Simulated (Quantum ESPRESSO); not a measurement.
# Carriers in KCl (Sylvite), part 2 of 3

How do electrons and holes move in KCl (Sylvite)? Find the band edges, their curvature and the transport coefficients against doping.

Quantum ESPRESSO 7.5; DFT PBEsol, scalar-relativistic, plane waves, PseudoDojo norm-conserving pseudopotentials.

So far, gap on the ground-state mesh (eV): step 2 (a first look on a coarse mesh) 5.03.

### 3. Ground state

The self-consistent density of the unstrained cell, on which its band runs build.

scf.in reads:

```
&control
   calculation = 'scf'
   prefix = 'x'
   outdir = './tmp'
   pseudo_dir = './pseudo'
   tprnfor = .true.
   tstress = .true.
/
&system
   ibrav = 0
   nat = 2
   ntyp = 2
   ecutwfc = 74.0
   occupations = 'fixed'
   nbnd = 10
/
&electrons
   conv_thr = 1.0d-12
   mixing_beta = 0.7
   electron_maxstep = 100
/
ATOMIC_SPECIES
 K      39.0983  K.upf
 Cl     35.4500  Cl.upf
CELL_PARAMETERS angstrom
     0.000000000    3.146470000    3.146470000
     3.146470000    0.000000000    3.146470000
     3.146470000    3.146470000    0.000000000
ATOMIC_POSITIONS crystal
 K      0.000000000   0.000000000   0.000000000
 Cl     0.500000000   0.500000000   0.500000000
K_POINTS automatic
 6 6 6 0 0 0
```

On the command line:

```bash
$ OMP_NUM_THREADS=1 mpirun -n 4 pw.x -nk 4 -in scf.in > scf.out
```

The program printed:

```text
[banner, memory and clock lines left out]
Program PWSCF v.7.5

     Message from routine setup:
     using ibrav=0 with symmetry is DISCOURAGED, use correct ibrav instead

     G-vector sticks info

     bravais-lattice index     =            0
     lattice parameter (alat)  =       8.4089  a.u.
     unit-cell volume          =     420.4336 (a.u.)^3
     number of atoms/cell      =            2
     number of atomic types    =            2
     number of electrons       =        16.00
     number of Kohn-Sham states=           10
     kinetic-energy cutoff     =      74.0000  Ry
     charge density cutoff     =     296.0000  Ry
     scf convergence threshold =      1.0E-12
     mixing beta               =       0.7000
     number of iterations used =            8  plain     mixing
     Exchange-correlation= PBESOL
                           (   1   4  10   8   0   0   0)

     celldm(1)=   8.408867  celldm(2)=   0.000000  celldm(3)=   0.000000
     celldm(4)=   0.000000  celldm(5)=   0.000000  celldm(6)=   0.000000

     crystal axes: (cart. coord. in units of alat)
               a(1) = (   0.000000   0.707107   0.707107 )
               a(2) = (   0.707107   0.000000   0.707107 )
               a(3) = (   0.707107   0.707107   0.000000 )

     reciprocal axes: (cart. coord. in units 2 pi/alat)
               b(1) = ( -0.707107  0.707107  0.707107 )
               b(2) = (  0.707107 -0.707107  0.707107 )
               b(3) = (  0.707107  0.707107 -0.707107 )

     PseudoPot. # 1 for K  read from file:
     ./pseudo/K.upf
     Pseudo is Norm-conserving + core correction, Zval =  9.0
     Using radial grid of 2250 points,  6 beta functions with:
                l(1) =   0
                l(2) =   0
                l(3) =   1
                l(4) =   1
                l(5) =   2
                l(6) =   2

     PseudoPot. # 2 for Cl read from file:
     ./pseudo/Cl.upf
     Pseudo is Norm-conserving + core correction, Zval =  7.0
     Using radial grid of 1028 points,  6 beta functions with:
                l(1) =   0
                l(2) =   0
                l(3) =   1
                l(4) =   1
                l(5) =   2
                l(6) =   2

     atomic species   valence    mass     pseudopotential
     K                 9.00    39.09830     K ( 1.00)
     Cl                7.00    35.45000     Cl( 1.00)

     48 Sym. Ops., with inversion, found

   Cartesian axes

     site n.     atom                  positions (alat units)
         1        K      tau(   1) = (   0.0000000   0.0000000   0.0000000  )
         2        Cl     tau(   2) = (   0.7071068   0.7071068   0.7071068  )

     number of k points=    16
                       cart. coord. in units 2pi/alat
        k(    1) = (   0.0000000   0.0000000   0.0000000), wk =   0.0092593
        k(    2) = (   0.1178511   0.1178511  -0.1178511), wk =   0.0740741
        k(    3) = (   0.2357023   0.2357023  -0.2357023), wk =   0.0740741
        k(    4) = (  -0.3535534  -0.3535534   0.3535534), wk =   0.0370370
        k(    5) = (   0.2357023   0.0000000  -0.0000000), wk =   0.0555556
        k(    6) = (   0.3535534   0.1178511  -0.1178511), wk =   0.2222222
        k(    7) = (  -0.2357023  -0.4714045   0.4714045), wk =   0.2222222
        k(    8) = (  -0.1178511  -0.3535534   0.3535534), wk =   0.2222222
        k(    9) = (   0.0000000  -0.2357023   0.2357023), wk =   0.1111111
        k(   10) = (   0.4714045   0.0000000  -0.0000000), wk =   0.0555556
        k(   11) = (  -0.1178511  -0.5892557   0.5892557), wk =   0.2222222
        k(   12) = (  -0.0000000  -0.4714045   0.4714045), wk =   0.1111111
        k(   13) = (  -0.7071068   0.0000000   0.0000000), wk =   0.0277778
        k(   14) = (  -0.2357023  -0.4714045   0.7071068), wk =   0.2222222
        k(   15) = (  -0.1178511  -0.3535534   0.5892557), wk =   0.2222222
        k(   16) = (  -0.7071068   0.2357023   0.0000000), wk =   0.1111111

     Dense  grid:    36085 G-vectors     FFT dimensions: (  48,  48,  48)

     Initial potential from superposition of free atoms

     starting charge      15.9810, renormalised to      16.0000
     Starting wfcs are    9 randomized atomic wfcs +    1 random wfcs

     per-process dynamical memory:    29.1 Mb

     Self-consistent Calculation

     iteration #  1     ecut=    74.00 Ry     beta= 0.70
     Davidson diagonalization with overlap
     ethr =  1.00E-02,  avg # of iterations =  5.8

     Threshold (ethr) on eigenvalues was too large:
     Diagonalizing with lowered threshold

     Davidson diagonalization with overlap
     ethr =  4.15E-04,  avg # of iterations =  2.9

     total energy              =     -92.97444655 Ry
     estimated scf accuracy    <       0.06369384 Ry

     iteration #  2     ecut=    74.00 Ry     beta= 0.70
     Davidson diagonalization with overlap
     ethr =  3.98E-04,  avg # of iterations =  3.6

     total energy              =     -92.99328889 Ry
     estimated scf accuracy    <       0.01935161 Ry

     iteration #  3     ecut=    74.00 Ry     beta= 0.70
     Davidson diagonalization with overlap
     ethr =  1.21E-04,  avg # of iterations =  2.0

     total energy              =     -92.99758931 Ry
     estimated scf accuracy    <       0.00029159 Ry

     iteration #  4     ecut=    74.00 Ry     beta= 0.70
     Davidson diagonalization with overlap
     ethr =  1.82E-06,  avg # of iterations =  8.5

     total energy              =     -92.99773960 Ry
     estimated scf accuracy    <       0.00001652 Ry

     iteration #  5     ecut=    74.00 Ry     beta= 0.70
     Davidson diagonalization with overlap
     ethr =  1.03E-07,  avg # of iterations =  2.9

     total energy              =     -92.99774476 Ry
     estimated scf accuracy    <       0.00000091 Ry

     iteration #  6     ecut=    74.00 Ry     beta= 0.70
     Davidson diagonalization with overlap
     ethr =  5.70E-09,  avg # of iterations =  3.8

     total energy              =     -92.99774538 Ry
     estimated scf accuracy    <       0.00000019 Ry

     iteration #  7     ecut=    74.00 Ry     beta= 0.70
     Davidson diagonalization with overlap
     ethr =  1.17E-09,  avg # of iterations =  2.0

     total energy              =     -92.99774543 Ry
     estimated scf accuracy    <          5.5E-10 Ry

     iteration #  8     ecut=    74.00 Ry     beta= 0.70
     Davidson diagonalization with overlap
     ethr =  3.46E-12,  avg # of iterations =  5.6

     total energy              =     -92.99774543 Ry
     estimated scf accuracy    <          1.7E-11 Ry

     iteration #  9     ecut=    74.00 Ry     beta= 0.70
     Davidson diagonalization with overlap
     ethr =  1.09E-13,  avg # of iterations =  4.1

     total energy              =     -92.99774543 Ry
     estimated scf accuracy    <          2.5E-12 Ry

     iteration # 10     ecut=    74.00 Ry     beta= 0.70
     Davidson diagonalization with overlap
     ethr =  1.00E-13,  avg # of iterations =  1.1

     End of self-consistent calculation

          k = 0.0000 0.0000 0.0000 (  4573 PWs)   bands (ev):

   -26.2061 -11.2523  -9.7330  -9.7330  -9.7330   0.8376   0.8376   0.8376
     5.8650   9.1176

          k = 0.1179 0.1179-0.1179 (  4510 PWs)   bands (ev):

   -26.2033 -11.3025  -9.7354  -9.7354  -9.6693   0.5128   0.7495   0.7495
     6.5071   8.9310

          k = 0.2357 0.2357-0.2357 (  4546 PWs)   bands (ev):

   -26.1978 -11.3930  -9.7402  -9.7402  -9.5512  -0.0174   0.5829   0.5829
     7.7316   8.9853

          k =-0.3536-0.3536 0.3536 (  4512 PWs)   bands (ev):

   -26.1950 -11.4344  -9.7426  -9.7426  -9.4957  -0.2449   0.5039   0.5039
     8.2546   9.3266

          k = 0.2357 0.0000-0.0000 (  4516 PWs)   bands (ev):

   -26.2024 -11.2970  -9.7473  -9.7473  -9.6608   0.4141   0.7662   0.7662
     6.6440   8.4467

          k = 0.3536 0.1179-0.1179 (  4549 PWs)   bands (ev):

   -26.1979 -11.3339  -9.7570  -9.7547  -9.6184   0.1128   0.6045   0.6535
     7.6321   8.2833

          k =-0.2357-0.4714 0.4714 (  4514 PWs)   bands (ev):

   -26.1942 -11.3727  -9.7705  -9.7547  -9.5676  -0.0864   0.4530   0.5302
     8.3331   9.0480

          k =-0.1179-0.3536 0.3536 (  4518 PWs)   bands (ev):

   -26.1951 -11.3770  -9.7807  -9.7429  -9.5546  -0.0640   0.5049   0.5143
     8.2838   8.9910

          k = 0.0000-0.2357 0.2357 (  4535 PWs)   bands (ev):

   -26.1996 -11.3436  -9.7637  -9.7332  -9.6033   0.1990   0.6209   0.6749
     7.3058   8.6950

          k = 0.4714 0.0000-0.0000 (  4528 PWs)   bands (ev):

   -26.1953 -11.2532  -9.7762  -9.7762  -9.7276   0.1109   0.6534   0.6534
     7.5685   8.0661

          k =-0.1179-0.5893 0.5893 (  4508 PWs)   bands (ev):

   -26.1926 -11.2327  -9.8327  -9.7789  -9.7201   0.1502   0.4727   0.5831
     7.6728   9.0685

          k =-0.0000-0.4714 0.4714 (  4504 PWs)   bands (ev):

   -26.1925 -11.2979  -9.8376  -9.7623  -9.6279   0.1242   0.3309   0.5145
     8.3745   9.3844

          k =-0.7071 0.0000 0.0000 (  4488 PWs)   bands (ev):

   -26.1918 -11.1505  -9.8807  -9.7909  -9.7909   0.1644   0.6097   0.6097
     7.2356   9.0568

          k =-0.2357-0.4714 0.7071 (  4520 PWs)   bands (ev):

   -26.1943 -11.3111  -9.7966  -9.7694  -9.6277   0.0631   0.5144   0.5287
     8.2271   8.5224

          k =-0.1179-0.3536 0.5893 (  4524 PWs)   bands (ev):

   -26.1925 -11.2980  -9.8127  -9.7940  -9.6210   0.1065   0.3883   0.4744
     8.6483   8.9019

          k =-0.7071 0.2357 0.0000 (  4496 PWs)   bands (ev):

   -26.1917 -11.2231  -9.8582  -9.8132  -9.6803   0.2516   0.4042   0.4705
     7.9617   9.6256

     highest occupied, lowest unoccupied level (ev):     0.8376    5.8650

!    total energy              =     -92.99774543 Ry
     estimated scf accuracy    <          8.2E-14 Ry

     The total energy is the sum of the following terms:
     one-electron contribution =     -29.50079941 Ry
     hartree contribution      =      19.79289153 Ry
     xc contribution           =     -21.62295750 Ry
     ewald contribution        =     -61.66688004 Ry

     convergence has been achieved in  10 iterations

     Forces acting on atoms (cartesian axes, Ry/au):

     atom    1 type  1   force =     0.00000000    0.00000000   -0.00000000
     atom    2 type  2   force =    -0.00000000   -0.00000000    0.00000000

     Total force =     0.000000     Total SCF correction =     0.000000

     Computing stress (Cartesian axis) and pressure

          total   stress  (Ry/bohr**3)                   (kbar)     P=       -4.24
  -0.00002883   0.00000000   0.00000000           -4.24        0.00        0.00
   0.00000000  -0.00002883   0.00000000            0.00       -4.24        0.00
   0.00000000   0.00000000  -0.00002883            0.00        0.00       -4.24

     XML data file, charge density, pseudopotentials, collected wavefunctions
```

It took 5.5 s on 4 MPI ranks of AMD EPYC 7R32 (Zen 2), shared host; peak memory 0.09 GiB; 21 s of CPU time.

At this level the gap is 5.03 eV on the k-mesh of the self-consistent run, which can miss the band edges.

### 4. Band mesh and path

A mesh of 18×18×18 points at fixed density shows where the extrema lie and feeds the interpolation.

nscf.in reads:

```
&control
  verbosity = 'high'
   calculation = 'nscf'
   prefix = 'x'
   outdir = './tmp'
   pseudo_dir = './pseudo'
/
&system
  nbnd = 16
   ibrav = 0
   nat = 2
   ntyp = 2
   ecutwfc = 74.0
   occupations = 'fixed'
/
&electrons
  diago_full_acc = .true.
  diago_thr_init = 1.0d-9
   conv_thr = 1.0d-12
   mixing_beta = 0.7
   electron_maxstep = 100
/
ATOMIC_SPECIES
 K      39.0983  K.upf
 Cl     35.4500  Cl.upf
CELL_PARAMETERS angstrom
     0.000000000    3.146470000    3.146470000
     3.146470000    0.000000000    3.146470000
     3.146470000    3.146470000    0.000000000
ATOMIC_POSITIONS crystal
 K      0.000000000   0.000000000   0.000000000
 Cl     0.500000000   0.500000000   0.500000000
K_POINTS automatic
 18 18 18 0 0 0
```

On the command line:

```bash
$ OMP_NUM_THREADS=1 mpirun -n 4 pw.x -nk 4 -in nscf.in > nscf.out
```

The program printed:

```text
[banner, memory and clock lines left out]
Program PWSCF v.7.5

     Atomic positions and unit cell read from directory:
     ./tmp/x.save/

     Message from routine setup:
     using ibrav=0 with symmetry is DISCOURAGED, use correct ibrav instead

     G-vector sticks info

     bravais-lattice index     =            0
     lattice parameter (alat)  =       8.4089  a.u.
     unit-cell volume          =     420.4336 (a.u.)^3
     number of atoms/cell      =            2
     number of atomic types    =            2
     number of electrons       =        16.00
     number of Kohn-Sham states=           16
     kinetic-energy cutoff     =      74.0000  Ry
     charge density cutoff     =     296.0000  Ry
     Exchange-correlation= PBESOL
                           (   1   4  10   8   0   0   0)

     celldm(1)=   8.408867  celldm(2)=   0.000000  celldm(3)=   0.000000
     celldm(4)=   0.000000  celldm(5)=   0.000000  celldm(6)=   0.000000

     crystal axes: (cart. coord. in units of alat)
               a(1) = (   0.000000   0.707107   0.707107 )
               a(2) = (   0.707107   0.000000   0.707107 )
               a(3) = (   0.707107   0.707107   0.000000 )

     reciprocal axes: (cart. coord. in units 2 pi/alat)
               b(1) = ( -0.707107  0.707107  0.707107 )
               b(2) = (  0.707107 -0.707107  0.707107 )
               b(3) = (  0.707107  0.707107 -0.707107 )

     PseudoPot. # 1 for K  read from file:
     ./pseudo/K.upf
     Pseudo is Norm-conserving + core correction, Zval =  9.0
     Using radial grid of 2250 points,  6 beta functions with:
                l(1) =   0
                l(2) =   0
                l(3) =   1
                l(4) =   1
                l(5) =   2
                l(6) =   2

     PseudoPot. # 2 for Cl read from file:
     ./pseudo/Cl.upf
     Pseudo is Norm-conserving + core correction, Zval =  7.0
     Using radial grid of 1028 points,  6 beta functions with:
                l(1) =   0
                l(2) =   0
                l(3) =   1
                l(4) =   1
                l(5) =   2
                l(6) =   2

     atomic species   valence    mass     pseudopotential
     K                 9.00    39.09830     K ( 1.00)
     Cl                7.00    35.45000     Cl( 1.00)

     48 Sym. Ops., with inversion, found

   Cartesian axes

     site n.     atom                  positions (alat units)
         1        K      tau(   1) = (   0.0000000   0.0000000   0.0000000  )
         2        Cl     tau(   2) = (   0.7071068   0.7071068   0.7071068  )

   Crystallographic axes

     site n.     atom                  positions (cryst. coord.)
         1        K      tau(   1) = (  0.0000000  0.0000000  0.0000000  )
         2        Cl     tau(   2) = (  0.5000000  0.5000000  0.5000000  )

     number of k points=   195
                       cart. coord. in units 2pi/alat
        k(    1) = (   0.0000000   0.0000000   0.0000000), wk =   0.0003429
        k(    2) = (   0.0392837   0.0392837  -0.0392837), wk =   0.0027435
        k(    3) = (   0.0785674   0.0785674  -0.0785674), wk =   0.0027435
        k(    4) = (   0.1178511   0.1178511  -0.1178511), wk =   0.0027435
        k(    5) = (   0.1571348   0.1571348  -0.1571348), wk =   0.0027435
        k(    6) = (   0.1964186   0.1964186  -0.1964186), wk =   0.0027435
        [...]

                       cryst. coord.
        k(    1) = (   0.0000000   0.0000000   0.0000000), wk =   0.0003429
        k(    2) = (  -0.0000000  -0.0000000   0.0555556), wk =   0.0027435
        k(    3) = (  -0.0000000  -0.0000000   0.1111111), wk =   0.0027435
        k(    4) = (  -0.0000000  -0.0000000   0.1666667), wk =   0.0027435
        k(    5) = (  -0.0000000  -0.0000000   0.2222222), wk =   0.0027435
        k(    6) = (   0.0000000   0.0000000   0.2777778), wk =   0.0027435
        [...]

     Dense  grid:    36085 G-vectors     FFT dimensions: (  48,  48,  48)

     Dynamical RAM for                 wfc:       1.10 MB

     Dynamical RAM for     wfc (w. buffer):       1.10 MB

     Dynamical RAM for           str. fact:       1.10 MB

     Dynamical RAM for           local pot:       0.00 MB

     Dynamical RAM for          nlocal pot:       2.48 MB

     Dynamical RAM for                qrad:       2.76 MB

     Dynamical RAM for          rho,v,vnew:       4.18 MB

     Dynamical RAM for           G-vectors:       2.34 MB

     Dynamical RAM for          h,s,v(r/c):       0.05 MB

     Dynamical RAM for          <psi|beta>:       0.01 MB

     Dynamical RAM for                 psi:       2.21 MB

     Dynamical RAM for                hpsi:       2.21 MB

     Dynamical RAM for      wfcinit/wfcrot:       2.21 MB

     The potential is recalculated from file :
     ./tmp/x.save/charge-density

     Starting wfcs are    9 randomized atomic wfcs +    7 random wfcs

     Band Structure Calculation
     Davidson diagonalization with overlap

     Computing kpt #:     1  of    49 on this pool

     Computing kpt #:     2  of    49 on this pool

     Computing kpt #:     3  of    49 on this pool

     Computing kpt #:     4  of    49 on this pool

     Computing kpt #:     5  of    49 on this pool

     Computing kpt #:     6  of    49 on this pool

     Computing kpt #:     7  of    49 on this pool

     Computing kpt #:     8  of    49 on this pool

     Computing kpt #:     9  of    49 on this pool

     Computing kpt #:    10  of    49 on this pool

     Computing kpt #:    11  of    49 on this pool

     Computing kpt #:    12  of    49 on this pool

     Computing kpt #:    13  of    49 on this pool

     Computing kpt #:    14  of    49 on this pool

     Computing kpt #:    15  of    49 on this pool

     Computing kpt #:    16  of    49 on this pool

[...]
Computing kpt #:    42  of    49 on this pool

     Computing kpt #:    43  of    49 on this pool

     Computing kpt #:    44  of    49 on this pool

     Computing kpt #:    45  of    49 on this pool

     Computing kpt #:    46  of    49 on this pool

     Computing kpt #:    47  of    49 on this pool

     Computing kpt #:    48  of    49 on this pool

     Computing kpt #:    49  of    49 on this pool

     ethr =  1.00E-09,  avg # of iterations = 54.7

     End of band structure calculation

          k = 0.0000 0.0000 0.0000 (  4573 PWs)   bands (ev):

   -26.2061 -11.2523  -9.7330  -9.7330  -9.7330   0.8376   0.8376   0.8376
     5.8650   9.1176   9.1176   9.1176   9.9827   9.9827  13.5781  16.8321

          k = 0.0393 0.0393-0.0393 (  4549 PWs)   bands (ev):

   -26.2057 -11.2585  -9.7333  -9.7333  -9.7251   0.7953   0.8268   0.8268
     5.9440   9.0865   9.1568   9.1568  10.0251  10.0251  13.7044  16.6258

          k = 0.0786 0.0786-0.0786 (  4549 PWs)   bands (ev):

   -26.2048 -11.2763  -9.7341  -9.7341  -9.7028   0.6787   0.7959   0.7959
     6.1688   9.0111   9.2731   9.2731  10.1504  10.1504  14.0515  16.1451

          k = 0.1179 0.1179-0.1179 (  4510 PWs)   bands (ev):

   -26.2033 -11.3025  -9.7354  -9.7354  -9.6693   0.5128   0.7495   0.7495
     6.5071   8.9310   9.4625   9.4625  10.3527  10.3527  14.4904  15.6447

     [... levels at further points cut ...]
          k =-0.7071 0.3143 0.0000 (  4506 PWs)   bands (ev):

   -26.1917 -11.2426  -9.8435  -9.8279  -9.6496   0.3158   0.3463   0.3915
     8.4634   9.0349  10.1084  10.6608  12.2348  12.4728  12.9713  13.3128

     highest occupied, lowest unoccupied level (ev):     0.8376    5.8650

     XML data file, pseudopotentials, collected wavefunctions
```

It took 44 s on 4 MPI ranks; peak memory 0.08 GiB.

This step gave:

```
gap on the band mesh : 5.027 eV
```

(Continued in part 3 of 3.)

[Launcher and loader lines and one remark on files are left out of these logs.]

[Logs are printed without paths, hosts, clocks, repeated set-up lines and the standing remarks that a program may print on its own settings, such as how far it seeks lower states.]

[Hosts, paths, dates, database ids (printed as entryN), source tags and the programs' standing remarks are cut or masked in the printed files.]
